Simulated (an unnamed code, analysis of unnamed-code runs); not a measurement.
# Na2WO4 (Fd-3m), nudged elastic band: H turning about O (q = +1), part 3 of 3

How high is the barrier when H changes place in Na2WO4 (Fd-3m)? The case: H turning about O, charge +1, in a cell of 112 host atoms with 1 H put in.

unnamed code; plane-wave PAW DFT, PBEsol; nudged elastic band between two relaxed defect structures at fixed charge in a uniform background.

So far: Set-up; Relaxation of the start point, charge +1; Relaxation of the end point, charge +1; Nudged elastic band, charge +1.

### 4. Nudged elastic band, charge +1 (continued)

Images along the path:

| image | path (Å) | energy (eV) | H113: x, y, z (Å) |
| --- | --- | --- | --- |
| 0 | 0.000 | 0.0000 | 8.825, 11.371, 10.233 |
| 1 | 0.813 | 0.1219 | 8.433, 11.250, 9.727 |
| 2 | 1.625 | 0.0156 | 7.882, 11.307, 9.403 |
| 3 | 2.438 | 0.2627 | 7.382, 10.822, 9.423 |
| 4 | 3.423 | -0.0006 | 6.836, 10.221, 9.395 |

This step gave:

```yaml
free_energy: -247328.2964 eV
barrier_forward: 0.2627 eV
barrier_backward: 0.2633 eV
end_less_start: -5.85e-4 eV
hop_length: 2.446 Å
```

Track of the atom that was set to move:

```
image  x (Å)  y (Å)  z (Å)  nearest neighbour  distance (Å)
    0  8.825  11.37  10.23                  O         1.065
    1  8.433  11.25  9.727                  O         1.002
    2  7.882  11.31  9.403                  O         1.055
    3  7.382  10.82  9.423                  O         0.996
    4  6.836  10.22  9.395                  O         1.066
```

The band met its tolerance of 0.04 eV/Å after 9 iterations, with image 3 on top (the start counts as 0). H113, which moves farthest between the ends, has 1 O at 1.07 Å nearest at the start and 1 O at 1.00 Å at the top. The path has 2 maxima, and only the highest was climbed; it lies 0.25 eV above the dip at image 2.

### 5. Single point at the top of the path, PBEsol

A single point at the top of the band gives the levels near the gap and the populations there.

This step: plane-wave PAW DFT, PBEsol; single point of a defect supercell on a structure of the PBEsol path.

File qp1_c112k1s.top.probe/input.yaml:

```yaml
crystal:
  lattice:
    - [0.0, 9.10910604, 9.10910604]
    - [9.10910604, 0.0, 9.10910604]
    - [9.10910604, 9.10910604, 0.0]
  atoms:
    - { symbol: Na, position: [0.31382291, 0.06195487, 0.05946423] }
    - { symbol: Na, position: [0.06578244, 0.3119032, 0.05865196] }
[... 58 atom lines left out ...]
    - { symbol: W, position: [0.89159955, 0.37479684, 0.3660464] }
[... 1 atom line left out ...]
    - { symbol: O, position: [0.71145974, 0.41576463, 0.43578743] }
    - { symbol: O, position: [0.94978153, 0.2082596, 0.42017165] }
    - { symbol: O, position: [0.94094039, 0.43449047, 0.19895366] }
    - { symbol: O, position: [0.94103124, 0.43442753, 0.42405503] }
[... 2 atom lines left out ...]
    - { symbol: O, position: [0.6926905, 0.20632417, 0.4257701] }
[... 12 atom lines left out ...]
    - { symbol: O, position: [0.69560237, 0.42338532, 0.68682184] }
[... 1 atom line left out ...]
    - { symbol: O, position: [0.6927476, 0.2059808, 0.6743043] }
[... 2 atom lines left out ...]
    - { symbol: Na, position: [0.55707654, 0.56700448, 0.30938244] }
[... 9 atom lines left out ...]
    - { symbol: O, position: [0.69730699, 0.68705384, 0.41930994] }
[... 4 atom lines left out ...]
    - { symbol: Na, position: [0.55701734, 0.56651977, 0.5653966] }
[... 10 atom lines left out ...]
    - { symbol: H, position: [0.70602886, 0.32845962, 0.48197733] }
total_charge: 1
basis:
  ecutwfc: 420
  xc_grid: 2
hamiltonian:
  xc: pbesol
kpoints:
  mp_grid: { grid: [1, 1, 1], shift: [0.25, 0.25, 0.25] }
scf:
  occupations: { method: fixed }
  max_iter: 120
output:
  forces: true
  eigenvalues: true
  eigenstates: { localisation: true }
  populations: true
  write_density: true
  write_potential: true
  volumetric_format: npy
  elf: true
checkpoint:
  write: "../qp1_c112k1s.top.probe.run"
  compress: false
  write_wavefunctions: false
  write_every: 100000
```

Started as:

```console
dft run input.yaml --threads 32 --pin off --max-ram 84787MiB --backend cuda --events-out ev --progress --plain --runs-dir out --max-vram 78GiB
```

Numbers of over 12 decimals in the logs are rounded to 6 here.

Output:

```text
[...]
Crystal: 113 atoms, lattice volume = 1511.671 Å³
Basis set: ecut = 420 eV, 29603 PW (Γ), exchange–correlation on 180×180×180 points (8 copies of the dense FFT grid, shifted against one another)
Bands: 561, of which v1, the nominal top of the filled ones, is band 448 counted from 1 (447 counted from 0)
Symmetry: 1 space group operations
[...]
k-points: 1
[...]
SCF iter   1: F=—  HF=-247328.961049 eV  |F-HF|=—  |Δ(HF+E_count)|=         —  Δρ=1.39e-2  dr2=3.36e0  ethr=1.77e-3  ⟨swp⟩=5.0  Hψ=1743  notcnv=0  defer=106
[...]
SCF iter   6: F=—  HF=-247328.296128 eV  |F-HF|=—  |Δ(HF+E_count)|=   3.71e-3  Δρ=1.05e-4  dr2=2.02e-4  ethr=1.72e-7  ⟨swp⟩=2.0  Hψ=855  notcnv=0  defer=111
[...]
SCF iter   9: F=—  HF=-247328.296381 eV  |F-HF|=—  |Δ(HF+E_count)|=   3.11e-7  Δρ=1.16e-5  dr2=2.36e-6  ethr=9.28e-10  ⟨swp⟩=2.0  Hψ=710  notcnv=0  defer=107
[...]
SCF iter  11: F=-247328.296381 eV  HF=-247328.296381 eV  |F-HF|=1.63e-9  |Δ(HF+E_count)|=   8.54e-8  Δρ=1.45e-6  dr2=3.36e-8  ethr=1.12e-11  ⟨swp⟩=18.0  Hψ=4188  notcnv=0
SCF 1 converged in 11 iterations: F = -247328.296381 eV  dr2 = 3.36e-8
[...]
SCF converged after 11 iterations
[...]
--- Löwdin populations: 113 sites ---
  site symbol       q [e]
     0     Na      8.2598
     1     Na      8.2612
  [... 58 atoms left out ...]
    60      W     12.2295
  [... 1 atom left out ...]
    62      O      6.6700
    63      O      6.6224
    64      O      6.6511
    65      O      6.6510
  [... 2 atoms left out ...]
    68      O      6.7622
  [... 12 atoms left out ...]
    81      O      6.7270
  [... 1 atom left out ...]
    83      O      6.7609
  [... 17 atoms left out ...]
   101     Na      8.2596
  [... 10 atoms left out ...]
   112      H      0.6374
  spilling = 0.004601 (of n_electrons = 896.000000)
```

Wall time 2.8 s (1 × NVIDIA GB200 with 32 threads of Arm Neoverse V2, shared host); peak memory 1.5 GiB.

This step gave:

```
free energy : -247328.2964 eV
```

From eigenstates.tsv, first k-point; energies on the run's zero. The participation number counts the atoms that a state is spread over, of 113; bands count from 0.

| spin | band | energy (eV) | occupation | participation | largest share on | share |
| --- | --- | --- | --- | --- | --- | --- |
| both | 442 | 4.349 | 2.00 | 35.6 | O51 | 0.08 |
| both | 443 | 4.356 | 2.00 | 28.3 | O52 | 0.09 |
| both | 444 | 4.357 | 2.00 | 29.4 | O52 | 0.09 |
| both | 445 | 4.423 | 2.00 | 26.3 | O52 | 0.11 |
| both | 446 | 4.426 | 2.00 | 23.3 | O52 | 0.12 |
| both | 447 | 4.433 | 2.00 | 20.2 | O49 | 0.12 |
| both | 448 | 8.345 | 0.00 | 3.3 | W61 | 0.51 |
| both | 449 | 8.715 | 0.00 | 3.1 | W61 | 0.52 |
| both | 450 | 9.329 | 0.00 | 23.9 | W61 | 0.16 |
| both | 451 | 9.576 | 0.00 | 9.7 | W62 | 0.22 |
| both | 452 | 9.605 | 0.00 | 18.7 | W76 | 0.15 |

Under PBEsol at one point at (¼, ¼, ¼), the highest filled state is spread over 20 of 113 atoms, and the lowest empty one, 3.91 eV above it, is spread over 3 of 113 atoms.

Valence electrons by atom (Löwdin), nearest atoms first, with the excess over far atoms of the same element, which can also hold differences between inequivalent host sites (the log counts sites from 0):

```csv
atom,distance from the centre (Å),electrons,excess
O63,0.78,6.670,-0.065
W61,1.20,12.229,-0.031
H113,1.31,0.637,-
O64,2.29,6.622,-0.113
O66,2.31,6.651,-0.084
O65,2.62,6.651,-0.084
O84,2.92,6.761,0.026
Na102,2.95,8.260,0.000
```

The distance between the highest filled and the lowest empty level goes from 4.11 eV at the start to 3.91 eV at the top.

### 6. What came out

| Item | Value |
| --- | --- |
| barrier forward | 0.26 eV (in doubt, see below) |
| barrier backward | 0.26 eV |
| end less start | 0.00 eV |
| hop length | 2.45 Å |
| band iterations, as the log counts them | 9 |

What this shows: The top of the band lies 0.26 eV above the start and 0.26 eV above the end, which are alike in energy and neighbours. The path has 2 maxima, and only the highest was climbed; it lies 0.25 eV above the dip at image 2. For hydrogen, zero-point energy and tunnelling change the rate much, so no rate follows from this barrier alone. The order of the top as a saddle was not checked for all atoms, so a bent path could be lower. No image-charge correction is applied; it largely cancels along a path if the charge stays localised alike. What this leaves open: one k-point off the zone centre stands for the whole zone; spin–orbit coupling, which can matter with heavy atoms, is left out.

[Logs are printed without paths, hosts, clocks, repeated set-up lines and the standing remarks that a program may print on its own settings, such as how far it seeks lower states.]

[Hosts, paths, dates, database ids (printed as entryN), source tags and the programs' standing remarks are cut or masked in the printed files.]
